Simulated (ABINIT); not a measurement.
# Mo (Im-3m): phonons and their coupling to the electrons, part 3 of 5

Aim: phonons of metallic Mo (Im-3m) and how strongly they couple to the electrons.

ABINIT 10.8.3; DFT PBEsol, scalar-relativistic, plane waves, PseudoDojo norm-conserving pseudopotentials.

So far. Step 3 (Relaxation): The volume changes by -1.5 % in this run and stands -1.5 % from the first cell. Step 4 (Self-consistent run for the response): The cell stands at -0.59 GPa: the relaxation ran with a smoothed and higher cutoff, and the difference is a stress of the finite basis. The relaxed cell has a = 3.131 Å (conventional setting).

### Step 7. Interpolated phonon bands

anaddb transforms the dynamical matrices to force constants and back along the path; points of the mesh come back as solved, but for the sum rule and, in polar crystals, the LO-TO term at Γ; the rest is interpolation.

anaddb.abi reads:

```
ddb_filepath "all_DDB"
output_file "anaddb.abo"
outdata_prefix "anaddb"
ifcflag 1
ngqpt 4 4 4
nqshft 1
q1shft 0.0 0.0 0.0
asr 1
chneut 0
dipdip 0
dipquad 0
quadquad 0
enunit 0
eivec 0
nph1l 62
qph1l 
    0.0 0.0 0.0 1.0
    0.05 -0.05 0.05 1.0
    0.1 -0.1 0.1 1.0
    0.15 -0.15 0.15 1.0
    0.2 -0.2 0.2 1.0
    0.25 -0.25 0.25 1.0
    0.3 -0.3 0.3 1.0
    0.35 -0.35 0.35 1.0
    0.4 -0.4 0.4 1.0
    0.45 -0.45 0.45 1.0
    0.5 -0.5 0.5 1.0
    0.45 -0.45 0.5 1.0
    0.4 -0.4 0.5 1.0
    0.35 -0.35 0.5 1.0
    0.3 -0.3 0.5 1.0
    0.25 -0.25 0.5 1.0
    0.2 -0.2 0.5 1.0
    0.15 -0.15 0.5 1.0
    0.1 -0.1 0.5 1.0
    0.05 -0.05 0.5 1.0
    0.0 0.0 0.5 1.0
    0.0 0.0 0.45 1.0
    0.0 0.0 0.4 1.0
    0.0 0.0 0.35 1.0
    0.0 0.0 0.3 1.0
    0.0 0.0 0.25 1.0
    0.0 0.0 0.2 1.0
    0.0 0.0 0.15 1.0
    0.0 0.0 0.1 1.0
    0.0 0.0 0.05 1.0
    0.0 0.0 0.0 1.0
    0.025 0.025 0.025 1.0
    0.05 0.05 0.05 1.0
    0.075 0.075 0.075 1.0
    0.1 0.1 0.1 1.0
    0.125 0.125 0.125 1.0
    0.15 0.15 0.15 1.0
    0.175 0.175 0.175 1.0
    0.2 0.2 0.2 1.0
    0.225 0.225 0.225 1.0
    0.25 0.25 0.25 1.0
    0.275 0.175 0.275 1.0
    0.3 0.1 0.3 1.0
    0.325 0.025 0.325 1.0
    0.35 -0.05 0.35 1.0
    0.375 -0.125 0.375 1.0
    0.4 -0.2 0.4 1.0
    0.425 -0.275 0.425 1.0
    0.45 -0.35 0.45 1.0
    0.475 -0.425 0.475 1.0
    0.5 -0.5 0.5 1.0
    0.25 0.25 0.25 1.0
    0.225 0.225 0.275 1.0
    0.2 0.2 0.3 1.0
    0.175 0.175 0.325 1.0
    0.15 0.15 0.35 1.0
    0.125 0.125 0.375 1.0
    0.1 0.1 0.4 1.0
    0.075 0.075 0.425 1.0
    0.05 0.05 0.45 1.0
    0.025 0.025 0.475 1.0
    0.0 0.0 0.5 1.0
```

mrgddb.in reads:

```
all_DDB
merged
8
dfpt_gammao_DDB
dfpt_qo_DS1_DDB
dfpt_qo_DS2_DDB
dfpt_qo_DS3_DDB
dfpt_qo_DS4_DDB
dfpt_qo_DS5_DDB
dfpt_qo_DS6_DDB
dfpt_qo_DS7_DDB
```

Command:

```sh
$ mrgddb < mrgddb.in > mrgddb.log
$ OMP_NUM_THREADS=1 anaddb anaddb.abi > anaddb.log
```

Numbers of over 12 decimals in the logs are rounded to 6 here.

anaddb.abo, the main output file:

```text
[banners, grids, parts of the stress and lines that vanish by symmetry left out]
-outvars_anaddb: echo values of input variables ----------------------

 Flags :
[...]
Phonon wavevector (reduced coordinates) :  0.00000  0.00000  0.00000
 Phonon energies in Hartree :
[...]
Phonon frequencies in cm-1    :
-  0.000000E+00  0.000000E+00  0.000000E+00
[...]
Phonon wavevector (reduced coordinates) :  0.05000 -0.05000  0.05000
 Phonon energies in Hartree :
[...]
Phonon frequencies in cm-1    :
-  3.727367E+01  3.727367E+01  6.667647E+01
[...]
Phonon wavevector (reduced coordinates) :  0.10000 -0.10000  0.10000
 Phonon energies in Hartree :
[...]
Phonon frequencies in cm-1    :
-  7.196070E+01  7.196070E+01  1.276541E+02
[...]
Phonon wavevector (reduced coordinates) :  0.15000 -0.15000  0.15000
 Phonon energies in Hartree :
[...]
Phonon frequencies in cm-1    :
-  1.025439E+02  1.025439E+02  1.791246E+02
  Phonon wavevector (reduced coordinates) :  0.20000 -0.20000  0.20000
 Phonon energies in Hartree :
[...]
Phonon frequencies in cm-1    :
-  1.288292E+02  1.288292E+02  2.193132E+02
  Phonon wavevector (reduced coordinates) :  0.25000 -0.25000  0.25000
 Phonon energies in Hartree :
[...]
Phonon frequencies in cm-1    :
-  1.512084E+02  1.512084E+02  2.468263E+02
  Phonon wavevector (reduced coordinates) :  0.30000 -0.30000  0.30000
 Phonon energies in Hartree :
[...]
Phonon frequencies in cm-1    :
-  1.696998E+02  1.696998E+02  2.593234E+02
  Phonon wavevector (reduced coordinates) :  0.35000 -0.35000  0.35000
 Phonon energies in Hartree :
[...]
Phonon frequencies in cm-1    :
-  1.837809E+02  1.837809E+02  2.547757E+02
  Phonon wavevector (reduced coordinates) :  0.40000 -0.40000  0.40000
 Phonon energies in Hartree :
[...]
Phonon frequencies in cm-1    :
-  1.930861E+02  1.930861E+02  2.352631E+02
  Phonon wavevector (reduced coordinates) :  0.45000 -0.45000  0.45000
 Phonon energies in Hartree :
[...]
Phonon frequencies in cm-1    :
-  1.980262E+02  1.980262E+02  2.110184E+02
  Phonon wavevector (reduced coordinates) :  0.50000 -0.50000  0.50000
 Phonon energies in Hartree :
[...]
Phonon frequencies in cm-1    :
-  1.995134E+02  1.995134E+02  1.995134E+02
  Phonon wavevector (reduced coordinates) :  0.45000 -0.45000  0.50000
 Phonon energies in Hartree :
[...]
Phonon frequencies in cm-1    :
-  1.987973E+02  2.021846E+02  2.022698E+02
  Phonon wavevector (reduced coordinates) :  0.40000 -0.40000  0.50000
 Phonon energies in Hartree :
[...]
Phonon frequencies in cm-1    :
-  1.966916E+02  2.090278E+02  2.098889E+02
  Phonon wavevector (reduced coordinates) :  0.35000 -0.35000  0.50000
 Phonon energies in Hartree :
[...]
Phonon frequencies in cm-1    :
-  1.932981E+02  2.172362E+02  2.207504E+02
[...]
Phonon wavevector (reduced coordinates) :  0.17500  0.17500  0.32500
 Phonon energies in Hartree :
[...]
Phonon frequencies in cm-1    :
-  2.113629E+02  2.129179E+02  2.333622E+02
  Phonon wavevector (reduced coordinates) :  0.15000  0.15000  0.35000
 Phonon energies in Hartree :
[...]
Phonon frequencies in cm-1    :
-  2.053658E+02  2.116590E+02  2.409197E+02
  Phonon wavevector (reduced coordinates) :  0.12500  0.12500  0.37500
 Phonon energies in Hartree :
[...]
Phonon frequencies in cm-1    :
-  1.973022E+02  2.101915E+02  2.490351E+02
  Phonon wavevector (reduced coordinates) :  0.10000  0.10000  0.40000
 Phonon energies in Hartree :
[...]
Phonon frequencies in cm-1    :
-  1.875635E+02  2.084951E+02  2.570231E+02
  Phonon wavevector (reduced coordinates) :  0.07500  0.07500  0.42500
 Phonon energies in Hartree :
[...]
Phonon frequencies in cm-1    :
-  1.771129E+02  2.067218E+02  2.641623E+02
  Phonon wavevector (reduced coordinates) :  0.05000  0.05000  0.45000
 Phonon energies in Hartree :
[...]
Phonon frequencies in cm-1    :
-  1.674939E+02  2.051375E+02  2.697932E+02
  Phonon wavevector (reduced coordinates) :  0.02500  0.02500  0.47500
 Phonon energies in Hartree :
[...]
Phonon frequencies in cm-1    :
-  1.605945E+02  2.040348E+02  2.733939E+02
  Phonon wavevector (reduced coordinates) :  0.00000  0.00000  0.50000
 Phonon energies in Hartree :
[...]
Phonon frequencies in cm-1    :
-  1.580699E+02  2.036391E+02  2.746322E+02
-
```

Run time: 0.67 s. Hardware: 1 thread of Intel Xeon Platinum 8488C (Sapphire Rapids), shared host.

This step gave:

```yaml
lowest_frequency_on_the_path: 0 cm⁻¹
```

Anaddb. Phonon branches along the path, in cm⁻¹:

| point | branch 1 | branch 2 | branch 3 |
| --- | --- | --- | --- |
| Γ | 0 | 0 | 0 |
| halfway | 151 | 151 | 247 |
| H | 200 | 200 | 200 |
| halfway | 183 | 226 | 245 |
| N | 158 | 204 | 275 |
| halfway | 118 | 136 | 202 |
| Γ | 0 | 0 | 0 |
| halfway | 167 | 167 | 208 |
| P | 218 | 218 | 218 |
| halfway | 214 | 232 | 232 |
| H | 200 | 200 | 200 |
| jump to P | 218 | 218 | 218 |
| halfway | 197 | 210 | 249 |
| N | 158 | 204 | 275 |

The phonon branches as a text plot (rows in cm⁻¹):

```
    269 |                  ****                                **
    257 |       **        *    *                              *
    246 |     **         *      *                            *
    235 |         *     *                          ***      *
    223 |    *         ****                 *******   *    *
    212 |          *  **   **              *  ** ********  ****
    200 |          ****      **  *           *           **  * **
    189 |        **    ***     *          * *                 *
    177 |   *             *     *
    166 |       *          *      *        *                   **
    154 |     **            ****         *
    143 |                       *         *
    132 |  * *                   * *
    120 |                        *
    109 |                         *     **
     97 |   *                     *
     86 |                          **
     74 |  *                       *    *
     63 | *
     51 |                           ** *
     40 | *                            *
     29 |                            *
     17 |
      6 |*                            *
         Γ           H       N        Γ         P        H|P    N
```

All branches are real along the path.

### Step 8. Density of states

Sums over the zone need many more wavevectors than were solved, so the interpolation is sampled on a dense mesh.

anaddb.abi reads:

```
ddb_filepath "all_DDB"
output_file "anaddb.abo"
outdata_prefix "anaddb"
ifcflag 1
ngqpt 4 4 4
nqshft 1
q1shft 0.0 0.0 0.0
asr 1
chneut 0
dipdip 0
dipquad 0
quadquad 0
prtdos 2
ng2qpt 20 20 20
dosdeltae 4.5563e-06
ntemper 11
temperinc 100.0
tempermin 0.0
```

Command:

```sh
$ OMP_NUM_THREADS=1 anaddb anaddb.abi > anaddb.log
```

anaddb.abo, the main output file:

```text
[banners, grids, parts of the stress and lines that vanish by symmetry left out]
-outvars_anaddb: echo values of input variables ----------------------

 Flags :
     ifcflag         1
 Miscellaneous information :
         asr         1
      chneut         0
 Interatomic Force Constants Inputs :
      dipdip         0
     dipquad         0
    quadquad         0
      ifcana         0
      ifcout         0
 Description of grid 1 :
        brav         1
       ngqpt         4         4         4
      nqshft         1
      q1shft
                     0.00000000E+00  0.00000000E+00  0.00000000E+00
 Phonon DOS information :
   dosdeltae  4.55630000E-06
    dossmear  4.55633525E-06
 Description of grid 2 (Fourier interp. or BZ sampling):
      ng2qpt        20        20        20
      ngrids         4
      q2shft         0.00000000E+00  0.00000000E+00  0.00000000E+00

================================================================================

 read the DDB information and perform some checks

  ==== Info on the Cryst% object ====
 Real(R)+Recip(G) space primitive vectors, cartesian coordinates (Bohr,Bohr^-1):
 R(1)= -2.9579525  2.9579525  2.9579525  G(1)=  0.0000000  0.1690358  0.1690358
 R(2)=  2.9579525 -2.9579525  2.9579525  G(2)=  0.1690358  0.0000000  0.1690358
 R(3)=  2.9579525  2.9579525 -2.9579525  G(3)=  0.1690358  0.1690358  0.0000000
 Unit cell volume ucvol=  1.0352222E+02 bohr^3
 Angles (23,13,12)=  1.09471221E+02  1.09471221E+02  1.09471221E+02 degrees
 Time-reversal symmetry is present
 Reduced atomic positions [iatom, xred, symbol]:
    1)    0.0000000  0.0000000  0.0000000  Mo

 DDB file with 8 blocks has been read.

================================================================================

 Calculation of the interatomic forces

       Homogeneous q point set in the B.Z.
 Grid q points  :       64
  1)   0.00000000E+00  0.00000000E+00  0.00000000E+00
  2)   2.50000000E-01  0.00000000E+00  0.00000000E+00
  3)   5.00000000E-01  0.00000000E+00  0.00000000E+00
  4)  -2.50000000E-01  0.00000000E+00  0.00000000E+00
  5)   0.00000000E+00  2.50000000E-01  0.00000000E+00
  6)   2.50000000E-01  2.50000000E-01  0.00000000E+00
  7)   5.00000000E-01  2.50000000E-01  0.00000000E+00
  8)  -2.50000000E-01  2.50000000E-01  0.00000000E+00
  9)   0.00000000E+00  5.00000000E-01  0.00000000E+00
 10)   2.50000000E-01  5.00000000E-01  0.00000000E+00
 11)   5.00000000E-01  5.00000000E-01  0.00000000E+00
 12)  -2.50000000E-01  5.00000000E-01  0.00000000E+00
 13)   0.00000000E+00 -2.50000000E-01  0.00000000E+00
 14)   2.50000000E-01 -2.50000000E-01  0.00000000E+00
[...]
58)   2.50000000E-01  5.00000000E-01 -2.50000000E-01
 59)   5.00000000E-01  5.00000000E-01 -2.50000000E-01
 60)  -2.50000000E-01  5.00000000E-01 -2.50000000E-01
 61)   0.00000000E+00 -2.50000000E-01 -2.50000000E-01
 62)   2.50000000E-01 -2.50000000E-01 -2.50000000E-01
 63)   5.00000000E-01 -2.50000000E-01 -2.50000000E-01
 64)  -2.50000000E-01 -2.50000000E-01 -2.50000000E-01

 The interatomic forces have been obtained

================================================================================

 Calculation of phonon density of states

 Average speed of sound partial sums:     0.1906155956E-02 (at units)
-                                   =           4.1701 [km/s]

 Debye frequency from partial sums:     0.1582331854E-02 (Ha)
-                                 =     0.1041124346E+02 (THz)
-Debye temperature from partial sums:     0.4996608806E+03 (K)

 Average speed of sound:     0.2033647316E-02 (at units)
-                      =           4.4490 [km/s]

 Debye frequency from DOS:     0.1688164559E-02 (Ha)
-                        =     0.1110758920E+02 (THz)
-Debye temperature from DOS:     0.5330802054E+03 (K)

-
```

The job ended after 0.93 s (1 thread).

Read from the output:

```yaml
share_of_modes_beyond_3i_cm_minus1_on_the_dense_interpolated_mesh: 0
zero_point_energy_per_atom: 36.7 meV
heat_capacity_at_300_k: 23.09 J/(mol atoms K)
vibrational_entropy_at_300_k: 28.02 J/(mol atoms K)
```

The phonon density of states has structure finer than the step of the table below, so its rows give means over 20 cm⁻¹, whole bins alone (the curve runs from -30 to 304 cm⁻¹). Peaks (cm⁻¹: height): 208.0: 0.0377, 256.0: 0.0324.

Tetrahedra. The phonon density of states by wavenumber; means over each step:

| wavenumber (cm⁻¹) | phonon density of states (1/cm⁻¹/cell) |
| --- | --- |
| 0 | 1.5e-6 |
| 20 | 5.6e-5 |
| 40 | 3.5e-4 |
| 60 | 8.8e-4 |
| 80 | 0.00169 |
| 100 | 0.00294 |
| 120 | 0.00489 |
| 140 | 0.00829 |
| 160 | 0.0162 |
| 180 | 0.0225 |
| 200 | 0.0319 |
| 220 | 0.0224 |
| 240 | 0.0188 |
| 260 | 0.0184 |
| 280 | 7.2e-4 |

Harmonic thermodynamic functions per atom, summed over the density of states scaled to three modes an atom; melting is ignored. Thermodynamic functions:

| T (K) | F_vib (meV/atom) | S (J/mol-atom/K) | C_V (J/mol-atom/K) |
| --- | --- | --- | --- |
| 0 | 36.7 | 0 | 0 |
| 50 | 36.58 | 1.097 | 3.603 |
| 100 | 34.67 | 6.77 | 13.36 |
| 200 | 21.03 | 19.02 | 21.04 |
| 300 | -3.59 | 28.02 | 23.09 |
| 400 | -36.29 | 34.78 | 23.88 |
| 500 | -75.22 | 40.16 | 24.25 |
| 600 | -119.2 | 44.6 | 24.46 |
| 700 | -167.4 | 48.38 | 24.59 |
| 800 | -219.3 | 51.67 | 24.67 |
| 900 | -274.4 | 54.58 | 24.73 |
| 1000 | -332.4 | 57.19 | 24.77 |

At 300 K the heat capacity has reached 93 % of the Dulong-Petit value.

### Step 9. Levels on a dense mesh

The coupling is a sum over pairs of states at the Fermi level and needs a much denser mesh than the density does.

nscf.abi reads:

```
# bands on a dense mesh
iscf -2
getden_filepath "gso_DEN"
tolwfr 1.0d-16
nbdbuf 2
prtwf 1

# basis, mesh and filling
ecut 36.0
ngkpt 24 24 24
nshiftk 1
shiftk 0.0 0.0 0.0
istwfk *1
occopt 7
tsmear 0.01
nband 13
nstep 100
diemac 1000000.0
prtebands 0
prtgsr 0

# cell and atoms
acell 3*1.0 Angstrom
rprim 
    -1.565281039 1.565281039 1.565281039
    1.565281039 -1.565281039 1.565281039
    1.565281039 1.565281039 -1.565281039
ntypat 1
znucl 42
natom 1
typat 1
xred 
    0.0 0.0 0.0
pp_dirpath "./pseudo"
pseudos "Mo.upf"
```

Command:

```sh
$ OMP_NUM_THREADS=1 mpirun -n 4 abinit nscf.abi > nscf.log
```

nscf.abo, the main output file:

```text
[banners, grids, parts of the stress and lines that vanish by symmetry left out]
- input  file    -> nscf.abi
- output file    -> nscf.abo
- root for input  files -> nscfi
[...]
Symmetries : space group Im -3 m (#229); Bravais cI (body-center cubic)
[...]
mpw =        1088          nfft =       27000          nkpt =         413
[...]
== DATASET  1 ==================================================================
[...]
cutoff_energies: {ecut:  36.0, pawecutdg:  -1.0, }
[...]
-outvars: echo values of variables after computation
            acell      1.8897261259E+00  1.8897261259E+00  1.8897261259E+00 Bohr
================================================================================
```

Run time: 28 s. Hardware: 4 MPI ranks.

[end of part 3 of 5]

[Host names and launcher messages were left out of these logs when they were recorded.]

[Logs are printed without paths, hosts, clocks, repeated set-up lines and the standing remarks that a program may print on its own settings, such as how far it seeks lower states.]

[Hosts, paths, dates, database ids (printed as entryN), source tags and the programs' standing remarks are cut or masked in the printed files.]
